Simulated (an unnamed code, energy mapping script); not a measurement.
# CrI2 monolayer: exchange couplings from total energies

Aim: the exchange couplings of CrI2 monolayer from the energies of a few collinear orders, and the ordering temperature that they give.

Main program and level: unnamed code; LDA with U = 2.45 eV on Cr d, ortho-atomic projectors; plane waves, U on orthogonalised atomic orbitals unless named otherwise, collinear spin, no spin–orbit coupling.

## (1) Starting point

The cell holds 3 atoms: 1 Cr and 2 I. Its edges and angles: a = 4.403 Å, b = 3.947 Å, c = 18.266 Å, α = 90.0°, β = 90.0°, γ = 116.6°. It derives from CrI2. one layer cut from the bulk crystal, unrelaxed, 15 A of vacuum. Vacuum lies along c.

The cell comes from a database of computed structures, and need not be the one that the compound takes in experiment.

A Hubbard U penalises fractional filling of the shell. It raises the cost of virtual hops to the neighbours, so couplings that rest on such hops usually weaken.

## (2) A first run with parallel moments

One run in the crystal's own cell, under PBEsol with U = 3.85 eV on Cr d, ortho-atomic projectors, shows which elements keep a moment. Transition or f elements with 0.3 μB or more enter the spin model; moments induced on other atoms do not.

input.yaml reads:

```yaml
crystal:
  lattice:
    - [4.402546923, 5.8e-08, 0.0]
    - [-1.769264923, 3.528207039, 0.0]
    - [0.0, 0.0, 18.26583]
  atoms:
    - { symbol: Cr, position: [0.0, 0.0, 0.5], spin: 3.0 }
    - { symbol: I, position: [0.250276, 0.625138, 0.410603] }
    - { symbol: I, position: [0.749724, 0.374862, 0.589397] }
magnetization:
  spin_polarized: true
kpoints:
  mp_grid: { grid: [7, 7, 1] }
hamiltonian:
  xc: pbesol
  hubbard:
    sites: [{ species: Cr, l: d, u_eff: 3.85 }]
    projectors: ortho-atomic
scf:
  occupations: { method: fermi_dirac, width: 0.05 }
output:
  eigenvalues: true
```

On the command line:

```bash
dft run input.yaml --threads 4 --pin off --max-ram 8192MiB --backend cpu --events-out ev --progress --plain --runs-dir out
```

Numbers of over 12 decimals in the logs are rounded to 6 here.

Log:

```text
Engine: dft, aarch64-unknown-linux-gnu
Pseudopotentials: kind: paw
Pseudopotential: Cr, paw, valence charge 14, recommended cutoff 420 eV (normal), Cr.paw
Pseudopotential: I, paw, valence charge 17, recommended cutoff 420 eV (normal), I.paw
Functional definition: PBEsol
  exchange = pbesol_x
  correlation = pbesol_c
Crystal: 3 atoms, lattice volume = 283.725 Å³
Basis set: ecut = 420 eV, 5567 PW (Γ)
Bands: 31, of which v1, the nominal top of the filled ones, is band 24 counted from 1 (23 counted from 0)
Symmetry: 4 space group operations
Space group: C2/m (ITA 12), of the structure as read, at distance tolerance 6.6e-5 Å
Magnetic group: BNS 12.58 (UNI 65), of the structure as read, at distance tolerance 6.6e-5 Å
k-points: 16 of 49
Non-local potential: Cr, projectors of the file, l = 0: 3, l = 1: 2, l = 2: 3, l = 3: 1
Non-local potential: I, projectors of the file, l = 0: 2, l = 1: 2, l = 2: 2, l = 3: 2
PAW form: soft (Blöchl's): semilocal exchange-correlation on the pseudo side does not see the compensation charge
PAW frozen core: Cr, regenerated for the run's functional, and the local potential with it (the file was generated under x = pbe(κ = 0.804, μ = 0.219515), c = pbe(β = 0.066725))
PAW frozen core: I, regenerated for the run's functional, and the local potential with it (the file was generated under x = pbe(κ = 0.804, μ = 0.219515), c = pbe(β = 0.066725))
PAW one-centre angular grid: Cr, 590 points (default); XC on 64 Gauss nodes
PAW one-centre angular grid: I, 590 points (default); XC on 64 Gauss nodes
Initial density: superposition of atomic densities (neutral atoms: chi_scale 0, normalization atom)
Starting moments: Σ|m| = 3 μB on 1 of 3 sites
Initial wavefunctions: pseudopotential atomic-orbital guess
Functional: x = pbesol(κ = 0.804, μ = 0.123457), c = pbesol(β = 0.046)
SCF iter   1: F=—  HF=-18212.307520 eV  |F-HF|=—  |Δ(HF+E_count)|=         —  Δρ=2.08e-2 (↑1.55e-2 ↓2.08e-2)  dr2=2.47e0  dr2_m=3.93e-1  M=4.000 μB ∫|m|=4.253 μB  β_m=1.00  ethr=3.10e-3  ⟨swp⟩=11.1  Hψ=5546  notcnv=0
preconditioner: auto → Resta (q_TF=auto, 2.029 Å⁻¹)  ε∞=2.2  [insulator: Δε(μ)=0.341 eV  Ē_g=9.005 eV  σ=0.050 eV  W_gap=0.93  n_scr=44 (ndim 8)  ℏωp=9.9 eV  f_vac=0.627  D(μ)=0.27/eV (n_scr^D=2)  ε∞_Penn≈2.2  vacuum switching on, ρ_ref=5.9e-3 e/Å³]
spin=Collinear: Resta preconditioning applied to the charge; magnetization (m = ρ↑ − ρ↓) channel mixes plain (no charge-response kernel on spin).
SCF iter   2: F=—  HF=-18212.622111 eV  |F-HF|=—  |Δ(HF+E_count)|=   3.15e-1  Δρ=7.58e-3 (↑7.37e-3 ↓7.58e-3)  dr2=1.83e-1  dr2_m=9.07e-2  M=4.000 μB ∫|m|=4.584 μB  β_m=1.00  ethr=3.10e-3  ⟨swp⟩=3.5  Hψ=2125  notcnv=0  defer=43
[...]
SCF iter   8: F=—  HF=-18213.110878 eV  |F-HF|=—  |Δ(HF+E_count)|=   2.31e-4  Δρ=2.95e-4 (↑2.95e-4 ↓5.84e-5)  dr2=2.60e-4  dr2_m=6.57e-5  M=4.000 μB ∫|m|=4.578 μB  β_m=0.79  ethr=2.00e-6  ⟨swp⟩=2.1  Hψ=1134  notcnv=0  defer=42
SCF iter   9: F=—  HF=-18213.110969 eV  |F-HF|=—  |Δ(HF+E_count)|=   9.03e-5  Δρ=9.31e-5 (↑9.31e-5 ↓2.15e-5)  dr2=3.43e-5  dr2_m=7.63e-6  M=4.000 μB ∫|m|=4.571 μB  β_m=0.86  ethr=5.43e-7  ⟨swp⟩=2.2  Hψ=1384  notcnv=0  defer=41
SCF iter  10: F=—  HF=-18213.110979 eV  |F-HF|=—  |Δ(HF+E_count)|=   1.01e-5  Δρ=2.87e-5 (↑2.87e-5 ↓6.67e-6)  dr2=1.70e-6  dr2_m=6.46e-7  M=4.000 μB ∫|m|=4.568 μB  β_m=0.91  ethr=7.15e-8  ⟨swp⟩=2.5  Hψ=1554  notcnv=0  defer=41
SCF iter  11: F=—  HF=-18213.110979 eV  |F-HF|=—  |Δ(HF+E_count)|=   5.76e-8  Δρ=4.16e-6 (↑4.16e-6 ↓2.09e-6)  dr2=1.21e-7  dr2_m=1.15e-8  M=4.000 μB ∫|m|=4.568 μB  β_m=0.80  ethr=3.54e-9  ⟨swp⟩=2.0  Hψ=1717  notcnv=0  defer=41
SCF iter  12: F=-18213.110979 eV  HF=-18213.110979 eV  |F-HF|=4.37e-11  |Δ(HF+E_count)|=   2.43e-8  Δρ=5.63e-7 (↑5.63e-7 ↓2.28e-7)  dr2=1.39e-9  dr2_m=2.05e-10  M=4.000 μB ∫|m|=4.568 μB  ethr=2.08e-10  ⟨swp⟩=8.8  Hψ=3505  notcnv=0
SCF 1 converged in 12 iterations: F = -18213.110979 eV  dr2 = 1.39e-9
[...]
SCF converged after 12 iterations
Magnetization: 4.0000 μB (26.0000 up, 22.0000 down)
Absolute magnetization: 4.5690 μB (∫|ρ↑−ρ↓|, with the PAW one-centre terms)
Spin contamination: 0.1234 ħ² per cell (⟨S²⟩ above its minimum at these occupations)
Per-site moments (μB) at R_I (Å): [(3.785047, 1.132022), (-0.089469, 1.132022), (-0.089469, 1.132022)]
Free energy (F): -18213.110979 eV
Harris-Foulkes:  -18213.110979 eV  (|F-HF|=4.37e-11)
Internal energy: -18213.110978 eV  (E = F + TS)
E sigma→0 (E₀):  -18213.110978 eV
Entropy (-TS):   -0.000001 eV (-0.000 meV/atom)
Fermi energy:    -0.881630 eV
--- Per-component energies (eV) ---
  E_band       = -1427.627858
  E_kinetic    = 718.644765
  E_local      = -27132.722152  (includes V_loc(G=0)·N_el)
  E_nonlocal   = -89.550264
  E_hartree    = 13296.778035
  E_xc         = -389.075661
  E_vxc        = -429.207346  (∫ρ·V_xc dr)
  E_hubbard    = 1.049218  (on-site DFT+U / exact-exchange correction)
  E_vhub       = -7.013738  (the Hubbard potential's part of the band-sum identity)
  E_paw        = -10646.393845  (= ΣΔE_a)
  E_vpaw       = -1081.339935  (= ΣTr[D̂ρ^β])
  E_aug_tail   = 0.000356  (compensation charges beyond the density's cutoff)
  E_ewald      = 6027.174287
  E_core_change = 0.984284  (= ΣΔE_core)
  E_smearing   = -0.000001  (= −TS)
  E_closure    = 0.000000  (closes the sum)
  Σ components = -18213.110979   (vs F -18213.110979, Δ=0.00e0)
--- Band table (eV; the first three rows and the last of 32) ---
  k-point 0 ↑: bands = [... 20 lower, -3.6995, -3.3422, -2.7618, -2.2349, -2.1766, -1.4101, 0.3243, 2.3463, ... 3 higher]
  k-point 1 ↑: bands = [... 20 lower, -3.9015, -3.5139, -2.6558, -2.5928, -2.1151, -1.6273, -0.1192, 2.9919, ... 3 higher]
  k-point 2 ↑: bands = [... 20 lower, -4.2131, -3.6264, -3.1019, -2.9294, -2.3239, -1.7065, -0.2072, 2.8589, ... 3 higher]
  k-point 15 ↓: bands = [... 20 lower, -3.0618, -3.0498, 2.4727, 2.5653, 3.4585, 3.5498, 3.7954, 4.2349, ... 3 higher]
Occupation matrices written to <dir>
```

Elapsed: 5.7 s, on 4 threads of Arm Neoverse V2, shared host; peak memory 0.76 GiB.

Spin moment in the sphere by atom:

```
atom  spin moment in the sphere (μB)
 Cr1                            3.79
  I2                           -0.09
  I3                           -0.09
```

The run ends ferromagnetic; Cr carries the moments.

## (3) A run to fix the orbital filling

A corrected shell can settle in several orbital fillings. One parallel run, with an occupation width a fifth wider than the orders use, therefore is to supply the occupation matrices. All orders start from them.

input.yaml, the sections that differ from step 2:

```yaml
hamiltonian:
  xc: lda
  hubbard:
    sites: [{ species: Cr, l: d, u_eff: 2.45 }]
    projectors: ortho-atomic
scf:
  occupations: { method: fermi_dirac, width: 0.036 }
# crystal, magnetization, kpoints, output: as in step 2
```

Log:

```text
[...]
Crystal: 3 atoms, lattice volume = 283.725 Å³
Basis set: ecut = 420 eV, 5567 PW (Γ)
Bands: 31, of which v1, the nominal top of the filled ones, is band 24 counted from 1 (23 counted from 0)
Symmetry: 4 space group operations
[...]
k-points: 16 of 49
[...]
Starting moments: Σ|m| = 3 μB on 1 of 3 sites
[...]
SCF iter   1: F=—  HF=-18033.600362 eV  |F-HF|=—  |Δ(HF+E_count)|=         —  Δρ=2.02e-2 (↑1.67e-2 ↓2.02e-2)  dr2=2.67e0  dr2_m=3.66e-1  M=4.000 μB ∫|m|=4.161 μB  β_m=1.00  ethr=3.10e-3  ⟨swp⟩=11.2  Hψ=5592  notcnv=0
[...]
SCF iter  12: F=-18033.918935 eV  HF=-18033.918935 eV  |F-HF|=1.46e-11  |Δ(HF+E_count)|=   8.29e-9  Δρ=1.65e-7 (↑1.65e-7 ↓1.30e-7)  dr2=9.83e-11  dr2_m=3.10e-11  M=4.000 μB ∫|m|=4.425 μB  ethr=4.39e-11  ⟨swp⟩=1.4  Hψ=3045  notcnv=0
SCF 1 converged in 12 iterations: F = -18033.918935 eV  dr2 = 9.83e-11
[...]
SCF converged after 12 iterations
Magnetization: 4.0000 μB (26.0000 up, 22.0000 down)
Absolute magnetization: 4.4253 μB (∫|ρ↑−ρ↓|, with the PAW one-centre terms)
[...]
Per-site moments (μB) at R_I (Å): [(3.720419, 1.132022), (-0.064122, 1.132022), (-0.064122, 1.132022)]
Free energy (F): -18033.918935 eV
[...]
Internal energy: -18033.918935 eV  (E = F + TS)
E sigma→0 (E₀):  -18033.918935 eV
Entropy (-TS):   -0.000000 eV (-0.000 meV/atom)
Fermi energy:    -0.919926 eV
[...]
--- Band table (eV; the first three rows and the last of 32) ---
  k-point 0 ↑: bands = [... 20 lower, -3.2029, -2.9685, -2.8903, -2.4246, -2.3650, -1.3288, 0.1362, 2.1167, ... 3 higher]
  k-point 1 ↑: bands = [... 20 lower, -3.4915, -3.0477, -2.8399, -2.5341, -2.1806, -1.5389, -0.3098, 2.7803, ... 3 higher]
  k-point 2 ↑: bands = [... 20 lower, -3.7574, -3.2107, -3.0578, -2.7318, -2.2724, -1.6184, -0.3996, 2.7079, ... 3 higher]
  k-point 15 ↓: bands = [... 20 lower, -3.2465, -3.2042, 1.5478, 1.9393, 2.5069, 2.5367, 2.8877, 3.9307, ... 3 higher]
Occupation matrices written to <dir>
```

It took 7 s on 4 threads; peak memory 0.7 GiB; 25 s of CPU time.

Read from the output:

| Item | Value |
| --- | --- |
| final state | ferromagnetic |
| electrons in the corrected shells | 4.784 e |
| largest moment | 3.72 μB |

## (4) Order 1: parallel, cell A of 6 atoms

The parallel order is the zero of energy for this cell and mesh.

input.yaml reads:

```yaml
crystal:
  lattice:
    - [4.402546923, 5.8e-08, 0.0]
    - [-3.538529846, 7.056414078, 0.0]
    - [0.0, 0.0, 18.26583]
  atoms:
    - { symbol: Cr, position: [0.0, 0.0, 0.5], spin: 3.0 }
    - { symbol: Cr, position: [0.0, 0.5, 0.5], spin: 3.0 }
    - { symbol: I, position: [0.250276, 0.312569, 0.410603] }
    - { symbol: I, position: [0.250276, 0.812569, 0.410603] }
    - { symbol: I, position: [0.749724, 0.187431, 0.589397] }
    - { symbol: I, position: [0.749724, 0.687431, 0.589397] }
magnetization:
  spin_polarized: true
kpoints:
  mp_grid: { grid: [7, 4, 1] }
hamiltonian:
  xc: lda
  hubbard:
    sites:
      - { species: Cr, l: d, u_eff: 2.45 }
      - { site: 0, l: d, u_eff: 2.45, starting_ns: [{ spin: up, occupation_matrix: cr1_major }, { spin: down, occupation_matrix: cr1_minor }] }
      - { site: 1, l: d, u_eff: 2.45, starting_ns: [{ spin: up, occupation_matrix: cr1_major }, { spin: down, occupation_matrix: cr1_minor }] }
    projectors: ortho-atomic
    occupation_matrices:
      cr1_major:
        matrix:
          - [0.994, -0.001, -0.001, 0.0, 0.0]
          - [-0.001, 0.909, 0.158, -0.083, 0.067]
          - [-0.001, 0.158, 0.673, 0.172, -0.126]
          - [0.0, -0.083, 0.172, 0.902, 0.066]
          - [0.0, 0.067, -0.126, 0.066, 0.941]
      cr1_minor:
        matrix:
          - [0.036, 0.006, 0.003, 0.002, 0.002]
          - [0.006, 0.071, -0.039, 0.018, -0.028]
          - [0.003, -0.039, 0.129, -0.054, 0.033]
          - [0.002, 0.018, -0.054, 0.067, -0.012]
          - [0.002, -0.028, 0.033, -0.012, 0.06]
scf:
  occupations: { method: fermi_dirac, width: 0.03 }
output:
  eigenvalues: true
  write_density: true
  write_potential: true
  elf: true
  volumetric_format: npy
```

Log:

```text
[...]
Crystal: 6 atoms, lattice volume = 567.450 Å³
Basis set: ecut = 420 eV, 11107 PW (Γ)
Bands: 62, of which v1, the nominal top of the filled ones, is band 48 counted from 1 (47 counted from 0)
Symmetry: 4 space group operations
[...]
k-points: 15 of 28
[...]
Starting moments: Σ|m| = 6 μB on 2 of 6 sites
[...]
SCF iter   1: F=—  HF=-36068.335851 eV  |F-HF|=—  |Δ(HF+E_count)|=         —  Δρ=2.05e-2 (↑1.84e-2 ↓2.05e-2)  dr2=6.34e0  dr2_m=7.44e-1  M=8.000 μB ∫|m|=8.193 μB  β_m=1.00  ethr=3.10e-3  ⟨swp⟩=12.7  Hψ=9647  notcnv=0  defer=9
[...]
SCF iter  14: F=-36067.838072 eV  HF=-36067.838072 eV  |F-HF|=2.40e-10  |Δ(HF+E_count)|=   1.09e-8  Δρ=1.36e-7 (↑1.36e-7 ↓3.90e-8)  dr2=3.21e-10  dr2_m=2.20e-11  M=8.000 μB ∫|m|=8.849 μB  ethr=3.70e-12  ⟨swp⟩=1.0  Hψ=5434  notcnv=0
SCF 1 converged in 14 iterations: F = -36067.838072 eV  dr2 = 3.21e-10
[...]
WARN: The output density's exchange-correlation potential varies sharply where the density is thin. Do not read a vacuum level from v_tot or v_xc, or from such a field of the output density. On a cell that repeats whose density bears no net charge and no dipole along the vacuum's axis use v_es (v_loc + v_h of the components); under efield.dipole_correction with no amplitude use v_es + v_field, which holds any externa [...]
SCF converged after 14 iterations
an eigenvalue changed by more than its tolerance at an iteration that met the thresholds in force, so the SCF went on 3 times, its first undamped step at iteration 12: the last check found none over its tolerance
Magnetization: 8.0000 μB (52.0000 up, 44.0000 down)
Absolute magnetization: 8.8503 μB (∫|ρ↑−ρ↓|, with the PAW one-centre terms)
[...]
Per-site moments (μB) at R_I (Å): [(3.720373, 1.132022), (3.720373, 1.132022), (-0.064093, 1.132022), (-0.064093, 1.132022), (-0.064093, 1.132022), (-0.064093, 1.132022)]
Free energy (F): -36067.838072 eV
[...]
Internal energy: -36067.838072 eV  (E = F + TS)
E sigma→0 (E₀):  -36067.838072 eV
Entropy (-TS):   -0.000000 eV (-0.000 meV/atom)
Fermi energy:    -0.934092 eV
[...]
--- Specified on-site occupations, and those of the state reported ---
  electrons in the specified blocks: 9.5640 specified, 9.5672 found
  site 0 (l=d) ↑: largest change of an orbital's occupation 0.0011; electrons 4.4190 specified, 4.4204 found; spectral distance 0.0010
[...]
site 0 (l=d) ↓: largest change of an orbital's occupation 0.0009; electrons 0.3630 specified, 0.3633 found; spectral distance 0.0006
[...]
--- Band table (eV; the first three rows and the last of 30) ---
  k-point 0 ↑: bands = [... 44 lower, -3.1205, -2.9685, -2.8903, -2.8756, -2.4246, -2.3650, -1.4264, -1.3288, ... 10 higher]
  k-point 1 ↑: bands = [... 44 lower, -3.0335, -2.9392, -2.8471, -2.5654, -2.5164, -2.2097, -1.4986, -1.4971, ... 10 higher]
  k-point 2 ↑: bands = [... 44 lower, -3.0072, -3.0072, -2.6667, -2.6667, -2.1808, -2.1808, -1.6576, -1.6576, ... 10 higher]
  k-point 14 ↓: bands = [... 44 lower, 1.4961, 1.9475, 1.9661, 2.0985, 2.1684, 2.4197, 2.4641, 2.5510, ... 10 higher]
Occupation matrices written to <dir>
```

The job ended after 36 s (4 threads; peak memory 1.9 GiB).

Spin moment in the sphere by atom:

```
atom  spin moment in the sphere (μB)
 Cr1                            3.72
 Cr2                            3.72
  I3                           -0.06
  I4                           -0.06
  I5                           -0.06
  I6                           -0.06
```

The run ends ferromagnetic.

Spin density in the cb plane at fractional x = 0.000, with atoms of Cr within 0.2 Å of it.

Ten even steps from '0' (0.0 e/Å³) to '9' (4.6 e/Å³), each cell a mean:
```
00000000000000000000146200000000000000000000
00000000000000000000001000000000000000000000
00000000000000000000000000000000000000000000
00000000000000000000000000000000000000000000
00000000000000000000000000000000000000000000
00000000000000000000000000000000000000000000
00000000000000000000000000000000000000000000
00000000000000000000001000000000000000000000
00000000000000000000046200000000000000000000
00000000000000000000169300000000000000000000
00000000000000000000023100000000000000000000
00000000000000000000000000000000000000000000
00000000000000000000000000000000000000000000
00000000000000000000000000000000000000000000
00000000000000000000000000000000000000000000
00000000000000000000000000000000000000000000
00000000000000000000000000000000000000000000
00000000000000000000023000000000000000000000
00000000000000000000169300000000000000000000
```
Columns run along c (18.3 Å), rows up along b (7.9 Å). Atoms in or near the plane, at fractional coordinates: Cr at (0.50, 0.00), Cr at (0.50, 0.50).

ELF in the cb plane at fractional x = 0.000, with atoms of Cr within 0.2 Å of it. It is the smooth field of the valence electrons, not physical close to the nuclei.

Ten even steps from '0' (0.00) to '9' (0.92), each cell a mean:
```
00000000000000001121389621110000000000000000
00000000000000134553135224554210000000000000
00000000000002467777411267777531000000000000
00000000000014688777621477788752000000000000
00000000000024788766621466788863100000000000
00000000000014688777621477788752000000000000
00000000000002467777411267777531000000000000
00000000000000134553135224554210000000000000
00000000000000001121389621110000000000000000
00000000000000000011599721100000000000000000
00000000000000012332267412322100000000000000
00000000000001356775222146766420000000000000
00000000000013578877521377788642000000000000
00000000000024788777621476788753100000000000
00000000000024788777621476788753100000000000
00000000000013678877521377788742000000000000
00000000000001356775222146776420000000000000
00000000000000012332267413332100000000000000
00000000000000000011599721100000000000000000
```
Columns run along c (18.3 Å), rows up along b (7.9 Å). Atoms in or near the plane, at fractional coordinates: Cr at (0.50, 0.00), Cr at (0.50, 0.50).

[end of part 1 of 3]

[Logs and program files are shortened in this print: banners, set-up blocks, solver, clock and traceback lines can be left out without a mark of their own.]

[Logs are printed without paths, hosts, clocks, repeated set-up lines and the standing remarks that a program may print on its own settings, such as how far it seeks lower states.]

[Hosts, paths, dates, database ids (printed as entryN), source tags and the programs' standing remarks are cut or masked in the printed files.]

[Where a cell is said to come from a database of computed structures, the database is the Materials Project.]
